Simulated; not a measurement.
# Collinear magnetic orders of FeO (Wuestite)

Aim: find out whether FeO (Wuestite) carries moments, and which collinear order costs least.

Calculated with an electronic-structure code; PBEsol with U = 4.5 eV on Fe d; plane-wave spin-polarised DFT, collinear, default PAW files, self-consistent single point.

The database entry behind the starting cell differs from later determinations by our own check (inexact against later determinations), so it need not match the best structure at ambient conditions.

## Step 1: The structure

Symmetry: Fm-3m, No. 225, cubic system. The conventional cell has a = 4.311 Å, b = 4.311 Å, c = 4.311 Å, α = 90.00°, β = 90.00°, γ = 90.00°. Nearest to Fe lie 6 O at 2.16 Å. O has 6 Fe at 2.16 Å nearest. Farther neighbours and most contacts between anions are not listed.

## Step 2: Order 1, typed as ferro +

A self-consistent run from these starting moments shows which magnetic state they lead to.

All moments start parallel, the simplest order.

input.yaml

```yaml
crystal:
  lattice:
    - [0.0, 2.1554, 2.1554]
    - [2.1554, 0.0, 2.1554]
    - [2.1554, 2.1554, 0.0]
  atoms:
    - { symbol: Fe, position: [0.0, 0.0, 0.0], spin: 4.0 }
    - { symbol: O, position: [0.5, 0.5, 0.5] }
magnetization:
  spin_polarized: true
kpoints:
  mp_grid: { grid: [12, 12, 12] }
hamiltonian:
  xc: pbesol
  hubbard: { sites: [{ species: Fe, l: d, u_eff: 4.5 }] }
scf:
  occupations: { method: fermi_dirac, width: 0.02 }
checkpoint:
  write: ground.run
  compress: false
  write_wavefunctions: false
  write_every: 100000
```

Command:

```bash
$ dft run input.yaml --threads 4 --pin off --max-ram 8192MiB --backend cpu --events-out ev --progress --plain --runs-dir out
```

Numbers of over 12 decimals in the logs are rounded to 6 here.

The program printed:

```text
Fe: projections on atomic orbitals take those of the free atom [Ne] 3s2 3p6 3d6 4s2, of charge +0.00 (hamiltonian.pseudopotentials.projection_atoms); the dataset's partial waves leave at most 1.1e-6 of an orbital's norm unspanned inside its sphere
O: projections on atomic orbitals take those of the free atom [He] 2s2 2p4, of charge +0.00 (hamiltonian.pseudopotentials.projection_atoms); the dataset's partial waves leave at most 1.9e-8 of an orbital's norm unspanned inside its sphere
Engine: dft, x86_64-unknown-linux-gnu
Pseudopotentials: kind: paw
Pseudopotential: Fe, paw, valence charge 16, recommended cutoff 420 eV (normal), Fe.paw
Pseudopotential: O, paw, valence charge 6, recommended cutoff 420 eV (normal), O.paw
Functional definition: PBEsol
  exchange = pbesol_x
  correlation = pbesol_c
Crystal: 2 atoms, lattice volume = 20.027 Å³
Basis set: ecut = 420 eV, 387 PW (Γ)
Bands: 17, of which v1, the nominal top of the filled ones, is band 11 counted from 1 (10 counted from 0)
Symmetry: 48 space group operations
Space group: Fm-3m (ITA 225), of the structure as read, at distance tolerance 2.7e-5 Å
Magnetic group: BNS 225.116 (UNI 1618), of the structure as read, at distance tolerance 2.7e-5 Å
k-points: 72 of 1728
Non-local potential: Fe, projectors of the file, l = 0: 3, l = 1: 2, l = 2: 3, l = 3: 1
Non-local potential: O, projectors of the file, l = 0: 2, l = 1: 2, l = 2: 1
PAW form: soft (Blöchl's): semilocal exchange-correlation on the pseudo side does not see the compensation charge
PAW frozen core: Fe, regenerated for the run's functional, and the local potential with it (the file was generated under x = pbe(κ = 0.804, μ = 0.219515), c = pbe(β = 0.066725))
PAW frozen core: O, regenerated for the run's functional, and the local potential with it (the file was generated under x = pbe(κ = 0.804, μ = 0.219515), c = pbe(β = 0.066725))
PAW one-centre angular grid: Fe, 590 points (default); XC on 64 Gauss nodes
PAW one-centre angular grid: O, 110 points (default); XC on 64 Gauss nodes
Initial density: superposition of atomic densities (chi_scale 0.1, normalization cell, long waves kept (reshape's long-wave potential 0.00 eV rms))
Starting moments: Σ|m| = 4 μB on 1 of 2 sites
Initial wavefunctions: pseudopotential atomic-orbital guess
Functional: x = pbesol(κ = 0.804, μ = 0.123457), c = pbesol(β = 0.046)
SCF iter   1: F=—  HF=-5007.003922 eV  |F-HF|=—  |Δ(HF+E_count)|=         —  Δρ=1.02e-1 (↑6.40e-2 ↓1.02e-1)  dr2=4.09e0  dr2_m=1.85e-1  M=4.000 μB ∫|m|=4.000 μB  β_m=0.30  ethr=3.10e-3  ⟨swp⟩=4.8  Hψ=10371  notcnv=0
preconditioner: auto → none  [metal: Δε(μ)=0.013 eV  Ē_g=14.380 eV  σ=0.020 eV  W_gap=0.16  n_scr=8 (ndim 8)  ℏωp=31.0 eV  f_vac=0.000  D(μ)=1.70/eV (n_scr^D=14)  sad-step TF]
SCF iter   2: F=—  HF=-5006.446351 eV  |F-HF|=—  |Δ(HF+E_count)|=   5.58e-1  Δρ=3.24e-2 (↑3.06e-2 ↓3.24e-2)  dr2=3.81e-1  dr2_m=6.79e-2  M=4.001 μB ∫|m|=4.001 μB  β_m=1.00  ethr=3.10e-3  ⟨swp⟩=2.7  Hψ=5524  notcnv=0  defer=88
SCF iter   3: F=—  HF=-5006.553167 eV  |F-HF|=—  |Δ(HF+E_count)|=   1.07e-1  Δρ=1.58e-2 (↑1.58e-2 ↓1.15e-2)  dr2=4.56e-2  dr2_m=6.36e-3  M=4.010 μB ∫|m|=4.019 μB  β_m=1.00  ethr=1.73e-3  ⟨swp⟩=2.0  Hψ=4226  notcnv=0  defer=116
SCF iter   4: F=—  HF=-5006.627355 eV  |F-HF|=—  |Δ(HF+E_count)|=   7.42e-2  Δρ=6.17e-3 (↑6.17e-3 ↓5.81e-3)  dr2=6.15e-3  dr2_m=4.55e-4  M=4.011 μB ∫|m|=4.024 μB  β_m=1.00  ethr=2.07e-4  ⟨swp⟩=2.4  Hψ=4054  notcnv=0  defer=115
SCF iter   5: F=—  HF=-5006.676384 eV  |F-HF|=—  |Δ(HF+E_count)|=   4.90e-2  Δρ=1.48e-3 (↑9.46e-4 ↓1.48e-3)  dr2=8.12e-4  dr2_m=3.04e-5  M=4.010 μB ∫|m|=4.025 μB  β_m=0.30  ethr=2.80e-5  ⟨swp⟩=2.7  Hψ=4807  notcnv=0  defer=115
Mixer restart at iter 5: flushing history
spin-set hold released at iteration 5 (site moments contracting): the magnetisation degrees of freedom join the quasi-Newton model from the next iteration; the mixer history was flushed
SCF iter   6: F=—  HF=-5006.697057 eV  |F-HF|=—  |Δ(HF+E_count)|=   2.07e-2  Δρ=1.02e-3 (↑7.42e-4 ↓1.02e-3)  dr2=3.22e-4  dr2_m=1.78e-5  M=4.010 μB ∫|m|=4.024 μB  β_m=0.65  ethr=3.69e-6  ⟨swp⟩=2.0  Hψ=3519  notcnv=0  defer=115
SCF iter   7: F=—  HF=-5006.719417 eV  |F-HF|=—  |Δ(HF+E_count)|=   2.24e-2  Δρ=1.05e-3 (↑8.02e-4 ↓1.05e-3)  dr2=4.24e-4  dr2_m=3.55e-5  M=4.002 μB ∫|m|=4.018 μB  β_m=0.56  ethr=1.47e-6  ⟨swp⟩=2.0  Hψ=4704  notcnv=0  defer=116
SCF iter   8: F=—  HF=-5006.719366 eV  |F-HF|=—  |Δ(HF+E_count)|=   5.11e-5  Δρ=5.85e-4 (↑3.26e-4 ↓5.85e-4)  dr2=7.32e-5  dr2_m=1.94e-5  M=4.001 μB ∫|m|=4.018 μB  β_m=0.68  ethr=1.47e-6  ⟨swp⟩=2.2  Hψ=4198  notcnv=0  defer=114
SCF iter   9: F=—  HF=-5006.719382 eV  |F-HF|=—  |Δ(HF+E_count)|=   1.67e-5  Δρ=1.88e-4 (↑1.88e-4 ↓1.19e-4)  dr2=5.18e-6  dr2_m=2.03e-6  M=4.001 μB ∫|m|=4.018 μB  β_m=0.74  ethr=3.33e-7  ⟨swp⟩=2.4  Hψ=3427  notcnv=0  defer=115
[...]
SCF 1 converged in 12 iterations: F = -5006.719385 eV  dr2 = 1.30e-9
  greatest PAW one-centre occupation: 1.005 electrons in one spin orbital (limit 2), on the Fe atom at site 0 (counted from 0), in its partial waves of l = 1
Symmetry: 12 space group operations
k-points: 189 of 1728
Initial density: read from a saved state, or passed on in memory by an earlier SCF of this step, an earlier step, the calling program or the single point that the run made first
Starting moments: Σ|m| = 4 μB on 1 of 2 sites; this step starts from the density that it was given
[...]
preconditioner: auto → none  [insulator: Δε(μ)=1.181 eV  Ē_g=14.855 eV  σ=0.020 eV  W_gap=1.00  n_scr=8 (ndim 8)  ℏωp=31.0 eV  f_vac=0.000  D(μ)=0.00/eV (n_scr^D=0)  ε∞_Penn≈5.4]
[...]
SCF 2 converged in 6 iterations: F = -5007.481738 eV  dr2 = 9.10e-9
Symmetry: 8 space group operations
k-points: 280 of 1728
[...]
preconditioner: auto → none  [insulator: Δε(μ)=1.032 eV  Ē_g=14.851 eV  σ=0.020 eV  W_gap=1.00  n_scr=8 (ndim 8)  ℏωp=31.0 eV  f_vac=0.000  D(μ)=0.00/eV (n_scr^D=0)  ε∞_Penn≈5.4]
[...]
SCF iter   4: F=—  HF=-5007.469155 eV  |F-HF|=—  |Δ(HF+E_count)|=   1.02e-4  Δρ=8.37e-5 (↑8.37e-5 ↓7.32e-5)  dr2=1.45e-6  dr2_m=4.64e-7  M=4.000 μB ∫|m|=4.000 μB  ethr=7.54e-7  ⟨swp⟩=1.0  Hψ=22328  notcnv=0
SCF iter   5: F=-5007.469155 eV  HF=-5007.469155 eV  |F-HF|=1.06e-8  |Δ(HF+E_count)|=   3.61e-7  Δρ=9.78e-6 (↑9.78e-6 ↓7.65e-6)  dr2=1.30e-8  dr2_m=6.74e-9  M=4.000 μB ∫|m|=4.000 μB  ethr=4.55e-10  ⟨swp⟩=1.6  Hψ=26776  notcnv=0
SCF iter   6: F=-5007.469155 eV  HF=-5007.469155 eV  |F-HF|=1.06e-8  |Δ(HF+E_count)|=  4.73e-11  Δρ=9.77e-6 (↑9.77e-6 ↓7.63e-6)  dr2=1.29e-8  dr2_m=6.76e-9  M=4.000 μB ∫|m|=4.000 μB  ethr=5.90e-11  ⟨swp⟩=1.0  Hψ=31421  notcnv=0
SCF 3 converged in 6 iterations: F = -5007.469155 eV  dr2 = 1.29e-8
iter 1 solved again at ethr=5.29e-9 eV; its pass at ethr=3.10e-3 eV (dr2=1.16e-6 eV) is discarded
SCF iter   1: F=—  HF=-5007.481738 eV  |F-HF|=—  |Δ(HF+E_count)|=         —  Δρ=9.69e-6 (↑9.69e-6 ↓6.87e-6)  dr2=9.19e-9  dr2_m=7.49e-9  M=4.000 μB ∫|m|=4.005 μB  β_m=0.30  ethr=5.29e-9  ⟨swp⟩=3.0  Hψ=47200  notcnv=0
preconditioner: auto → none  [insulator: Δε(μ)=0.935 eV  Ē_g=14.818 eV  σ=0.020 eV  W_gap=1.00  n_scr=8 (ndim 8)  ℏωp=31.0 eV  f_vac=0.000  D(μ)=0.00/eV (n_scr^D=0)  ε∞_Penn≈5.4]
SCF iter   2: F=-5007.481738 eV  HF=-5007.481738 eV  |F-HF|=1.26e-9  |Δ(HF+E_count)|=  7.88e-10  Δρ=5.71e-6 (↑5.46e-6 ↓5.71e-6)  dr2=1.38e-9  dr2_m=4.78e-9  M=4.000 μB ∫|m|=4.005 μB  ethr=4.18e-11  ⟨swp⟩=3.4  Hψ=16130  notcnv=0
SCF 4 converged in 2 iterations: F = -5007.481738 eV  dr2 = 1.38e-9
Symmetry: 4 space group operations
k-points: 476 of 1728
Initial wavefunctions: those read from a saved state, or passed on in memory by an earlier step or the calling program
iter 1 solved again at ethr=6.29e-12 eV; its pass at ethr=4.55e-6 eV (dr2=1.38e-9 eV) is discarded
SCF iter   1: F=—  HF=-5007.481738 eV  |F-HF|=—  |Δ(HF+E_count)|=         —  Δρ=5.71e-6 (↑5.46e-6 ↓5.71e-6)  dr2=1.38e-9  dr2_m=4.77e-9  M=4.000 μB ∫|m|=4.005 μB  ethr=6.29e-12  ⟨swp⟩=1.0  Hψ=96453  notcnv=0
SCF iter   2: F=—  HF=-5007.481738 eV  |F-HF|=—  |Δ(HF+E_count)|=   1.38e-7  Δρ=3.17e-5 (↑3.17e-5 ↓2.97e-5)  dr2=4.36e-7  dr2_m=1.10e-8  M=4.000 μB ∫|m|=4.005 μB  ethr=4.55e-6  ⟨swp⟩=1.0  Hψ=67977  notcnv=0
SCF iter   3: F=-5007.481738 eV  HF=-5007.481738 eV  |F-HF|=1.78e-9  |Δ(HF+E_count)|=   1.36e-7  Δρ=2.91e-6 (↑2.91e-6 ↓2.32e-6)  dr2=2.05e-9  dr2_m=9.56e-11  M=4.000 μB ∫|m|=4.005 μB  ethr=4.55e-10  ⟨swp⟩=1.0  Hψ=36177  notcnv=0
an SCF along what the orbitals of the run's state read of its open shells (or to have them read: on a GPU, or by another smearing), with 44 of the crystal's symmetry operations given up (476 k-points in place of 72), reached no lower state that the run goes on to. This is no proof of a minimum
SCF converged after 2 iterations
Magnetization: 4.0000 μB (13.0000 up, 9.0000 down)
Absolute magnetization: 4.0043 μB (∫|ρ↑−ρ↓|, with the PAW one-centre terms)
Spin contamination: 0.0055 ħ² per cell (⟨S²⟩ above its minimum at these occupations)
Per-site moments (μB) at R_I (Å): [(3.484073, 0.889103), (0.200200, 0.889103)]
Free energy (F): -5007.481738 eV
Harris-Foulkes:  -5007.481738 eV  (|F-HF|=1.26e-9)
Internal energy: -5007.481738 eV  (E = F + TS)
E sigma→0 (E₀):  -5007.481738 eV
Fermi energy:    13.996947 eV
--- Per-component energies (eV) ---
  E_band       = -279.053006
  E_kinetic    = 514.455119
  E_local      = -2599.222385  (includes V_loc(G=0)·N_el)
  E_nonlocal   = 282.767083
  E_hartree    = 1058.150601
  E_xc         = -186.068953
  E_vxc        = -239.772569  (∫ρ·V_xc dr)
  E_hubbard    = 0.723946  (on-site DFT+U / exact-exchange correction)
  E_vhub       = -12.640545  (the Hubbard potential's part of the band-sum identity)
  E_paw        = -1493.048428  (= ΣΔE_a)
  E_vpaw       = -340.943652  (= ΣTr[D̂ρ^β])
  E_aug_tail   = 0.003402  (compensation charges beyond the density's cutoff)
  E_ewald      = -2585.456612
  E_core_change = 0.214490  (= ΣΔE_core)
  E_smearing   = -0.000000  (= −TS)
  E_closure    = 0.000000  (closes the sum)
  Σ components = -5007.481738   (vs F -5007.481738, Δ=0.00e0)
--- Band table (eV; the first three rows and the last of 378) ---
  k-point 0 ↑: bands = [... 7 lower, 8.5878, 8.5878, 9.3009, 10.9587, 10.9796, 10.9796, 14.4480, 29.3256, ... 2 higher]
  k-point 1 ↑: bands = [... 7 lower, 8.3505, 8.3993, 9.2996, 10.5953, 11.2353, 11.2496, 14.9872, 28.2172, ... 2 higher]
  k-point 2 ↑: bands = [... 7 lower, 7.8921, 7.9191, 9.3559, 10.0774, 11.8214, 11.8344, 16.0800, 26.4251, ... 2 higher]
  k-point 188 ↓: bands = [... 7 lower, 9.8376, 13.3193, 17.0392, 17.0392, 18.7233, 18.7233, 19.0850, 24.0333, ... 2 higher]
Occupation matrices written to <dir>
```

It took 28 s on 4 threads of Intel Xeon 6975P-C (Granite Rapids), shared host; peak memory 1.2 GiB; 92 s of CPU time.

The column dr2 measures how far the density is from self-consistency, as an energy; F and HF (Harris–Foulkes) agree once it is small.

Site moment by atom:

| atom | site moment (μB) |
| --- | --- |
| Fe1 | 3.48 |
| O2 | 0.20 |

The run ends ferromagnetic, with moments up to 3.48 μB.

## Step 3: Order 2, typed as antiferro q=(0,1/2,1/2) +−

Wavevectors q are in fractions of the reciprocal vectors of the first cell as typed.

Now an order with opposed moments, at the same cutoff and smearing.

The shells start from the occupation matrices of the lowest run so far, in the hope that the orders share one orbital state.

This order needs a doubled cell of 4 atoms.

input.yaml

```yaml
crystal:
  lattice:
    - [0.0, 2.1554, 2.1554]
    - [4.3108, 0.0, 4.3108]
    - [4.3108, 2.1554, 2.1554]
  atoms:
    - { symbol: Fe, position: [0.0, 0.0, 0.0], spin: 4.0 }
    - { symbol: Fe, position: [0.0, 0.5, 0.0], spin: -4.0 }
    - { symbol: O, position: [0.5, 0.0, 0.5] }
    - { symbol: O, position: [0.5, 0.5, 0.5] }
magnetization:
  spin_polarized: true
kpoints:
  mp_grid: { grid: [12, 6, 12] }
hamiltonian:
  xc: pbesol
  hubbard:
    occupation_matrices:
      a0_more:
        matrix:
          - [0.9957, 0.0, 0.0, 0.0, 0.0001]
          - [0.0, 0.9978, -0.0002, 0.0001, 0.0002]
          - [0.0, -0.0002, 0.9978, -0.0001, 0.0002]
          - [0.0, 0.0001, -0.0001, 0.9957, 0.0]
          - [0.0001, 0.0002, 0.0002, 0.0, 0.9978]
      a0_less:
        matrix:
          - [0.1075, 0.0026, 0.0026, 0.0, 0.0051]
          - [0.0026, 0.353, 0.3076, 0.0044, -0.3076]
          - [0.0026, 0.3076, 0.353, -0.0044, -0.3076]
          - [0.0, 0.0044, -0.0044, 0.1075, 0.0]
          - [0.0051, -0.3076, -0.3076, 0.0, 0.353]
    sites:
      - { site: 0, l: d, u_eff: 4.5, starting_ns: [{ spin: up, occupation_matrix: a0_more }, { spin: down, occupation_matrix: a0_less }] }
      - { site: 1, l: d, u_eff: 4.5, starting_ns: [{ spin: up, occupation_matrix: a0_less }, { spin: down, occupation_matrix: a0_more }] }
scf:
  occupations: { method: fermi_dirac, width: 0.02 }
  lower_state_search: "off"
checkpoint:
  write: ground.run
  compress: false
  write_wavefunctions: false
  write_every: 100000
```

The program printed:

```text
Warning: crystal.symmetry: narrowed to the stabiliser of the occupation matrices — unitary ops 16 → 2, anti-unitary 16 → 2; lowered by the specified shells (site 0, l: d), (site 1, l: d); largest admitted image defect 4.4e-16, smallest excluded 8.9e-5 — at a rounding scale rather than a splitting's, so precision (not physics) most likely lowered the group: (i) a fixed point transcribed at too few decimals — re-emit the block at full precision (to 7 decimals or more, rounded to nearest) from a symmetrised source (a converged report's `n_mat` / `n_mat_spinor`) (of a frozen-density pass: in the run whose state it reads); [rest of the remark cut]
basis.fft_grid_basis auto: the FFT boxes are laid along the combinations [[1, 0, 0], [0, 1, -1], [-1, 0, 1]] of the cell's own vectors, 3.048, 3.048 and 4.311 Å long. The dense box has 24×24×30 points. Along the cell's own vectors, as sized, it would have 24×45×36, 2.25 times as many. basis.fft_grid_basis: typed keeps the cell's own vectors: state it where this run's energies or levels are differenced outside the engine with another run's, or held beside a run that keeps those vectors.
[...]
Crystal: 4 atoms, lattice volume = 40.054 Å³
Basis set: ecut = 420 eV, 775 PW (Γ), FFT grids on a1, a2−a3, −a1+a3
Bands: 32, of which v1, the nominal top of the filled ones, is band 22 counted from 1 (21 counted from 0)
Symmetry: 2 space group operations
k-points: 436 of 864
[...]
Starting moments: Σ|m| = 8 μB on 2 of 4 sites
[...]
SCF iter   1: F=—  HF=-10015.992054 eV  |F-HF|=—  |Δ(HF+E_count)|=         —  Δρ=1.03e-1 (↑1.03e-1 ↓1.03e-1)  dr2=8.69e0  dr2_m=8.55e-1  M=0.000 μB ∫|m|=7.391 μB  β_m=0.30  ethr=3.10e-3  ⟨swp⟩=4.9  Hψ=50401  notcnv=0  defer=1
[...]
SCF iter  38: F=-10014.936318 eV  HF=-10014.936318 eV  |F-HF|=2.05e-9  |Δ(HF+E_count)|=   5.93e-8  Δρ=2.03e-6 (↑2.03e-6 ↓2.03e-6)  dr2=1.18e-9  dr2_m=6.82e-10  M=0.000 μB ∫|m|=7.656 μB  ethr=3.42e-11  ⟨swp⟩=1.1  Hψ=42070  notcnv=0
SCF 1 converged in 38 iterations: F = -10014.936318 eV  dr2 = 1.18e-9
[...]
SCF converged after 38 iterations
an eigenvalue changed by more than its tolerance at an iteration that met the thresholds in force, so the SCF went on 1 time: the last check found none over its tolerance
Magnetization: 0.0000 μB (22.0000 up, 22.0000 down)
Absolute magnetization: 7.6560 μB (∫|ρ↑−ρ↓|, with the PAW one-centre terms)
[...]
Per-site moments (μB) at R_I (Å): [(3.461446, 0.889103), (-3.461446, 0.889103), (-0.051409, 0.889103), (0.051409, 0.889103)]
Free energy (F): -10014.936318 eV
[...]
Internal energy: -10014.936318 eV  (E = F + TS)
E sigma→0 (E₀):  -10014.936318 eV
Fermi energy:    14.281009 eV
[...]
--- Specified on-site occupations, and those of the state reported ---
  electrons in the specified blocks: 12.5176 specified, 12.5184 found
  site 0 (l=d) ↓: largest change of an orbital's occupation 0.2871; electrons 1.2740 specified, 1.2789 found; spectral distance 0.0185
  site 1 (l=d) ↑: largest change of an orbital's occupation 0.2871; electrons 1.2740 specified, 1.2789 found; spectral distance 0.0185
[...]
Occupation matrices written to <dir>
```

The job ended after 20 s (4 threads; peak memory 1.1 GiB; 74 s of CPU time).

Site moment by atom:

| atom | site moment (μB) |
| --- | --- |
| Fe1 | 3.46 |
| Fe2 | -3.46 |
| O3 | -0.05 |
| O4 | 0.05 |

The run ends antiferromagnetic, with moments up to 3.46 μB, 6.79 meV an atom above the first run in free energy.

## Step 4: Order 3, typed as antiferro q=(0,0,1/2) +−

A self-consistent run from these starting moments shows which magnetic state they lead to.

The shells start from the occupation matrices of the lowest run so far, in the hope that the orders share one orbital state.

The cell is doubled to 4 atoms to hold this order.

This run holds the same structure in another cell (b 6.096 → 3.048 Å, c 5.280 → 6.096 Å, α 30.0 → 60.0°, β 54.7 → 60.0°).

Edit input.yaml of step 3 so:

```diff
@@ -3,9 +3,9 @@
     - [0.0, 2.1554, 2.1554]
-    - [4.3108, 0.0, 4.3108]
-    - [4.3108, 2.1554, 2.1554]
+    - [2.1554, 0.0, 2.1554]
+    - [4.3108, 4.3108, 0.0]
   atoms:
     - { symbol: Fe, position: [0.0, 0.0, 0.0], spin: 4.0 }
-    - { symbol: Fe, position: [0.0, 0.5, 0.0], spin: -4.0 }
-    - { symbol: O, position: [0.5, 0.0, 0.5] }
-    - { symbol: O, position: [0.5, 0.5, 0.5] }
+    - { symbol: Fe, position: [0.0, 0.0, 0.5], spin: -4.0 }
+    - { symbol: O, position: [0.5, 0.5, 0.25] }
+    - { symbol: O, position: [0.5, 0.5, 0.75] }
 magnetization:
@@ -13,3 +13,3 @@
 kpoints:
-  mp_grid: { grid: [12, 6, 12] }
+  mp_grid: { grid: [12, 12, 6] }
 hamiltonian:
```

The program printed:

```text
[...]
Crystal: 4 atoms, lattice volume = 40.054 Å³
Basis set: ecut = 420 eV, 779 PW (Γ)
Bands: 32, of which v1, the nominal top of the filled ones, is band 22 counted from 1 (21 counted from 0)
Symmetry: 4 space group operations
k-points: 242 of 864
[...]
Starting moments: Σ|m| = 8 μB on 2 of 4 sites
[...]
k-point 1 ↑: bands = [... 18 lower, 10.8417, 11.9567, 11.9972, 12.6593, 15.4092, 16.5076, 16.5543, 17.4274, ... 6 higher]
  k-point 2 ↑: bands = [... 18 lower, 10.6477, 12.3441, 12.3445, 12.5697, 16.3629, 16.5333, 16.5824, 17.3143, ... 6 higher]
  k-point 241 ↓: bands = [... 18 lower, 10.9833, 11.8477, 12.1172, 13.0888, 15.8381, 17.1850, 17.5344, 17.8646, ... 6 higher]
Occupation matrices written to <dir>
[key lines of the parts left out:]
SCF converged after 51 iterations
Magnetization: 0.0000 μB (22.0000 up, 22.0000 down)
Free energy (F): -10015.063407 eV
Fermi energy:    14.036573 eV
```

Elapsed: 97 s, on 4 threads; peak memory 1.9 GiB; 5.8 min of CPU time.

Site moment by atom:

| atom | site moment (μB) |
| --- | --- |
| Fe1 | 3.42 |
| Fe2 | -3.42 |
| O3 | 0.00 |
| O4 | 0.00 |

The program warns that the typed orbital occupations were not kept in this run.

The run ends antiferromagnetic, with moments up to 3.42 μB, 25.0 meV an atom below the first run in free energy.

(Continued in part 2 of 2.)

[Logs and program files are shortened in this print: banners, set-up blocks, solver, clock and traceback lines can be left out without a mark of their own.]

[Logs are printed without paths, hosts, clocks, repeated set-up lines and the standing remarks that a program may print on its own settings, such as how far it seeks lower states.]

[Hosts, paths, dates, database ids (printed as entryN), source tags and the programs' standing remarks are cut or masked in the printed files.]

[Where a cell is said to come from a database of computed structures, the database is the Materials Project.]
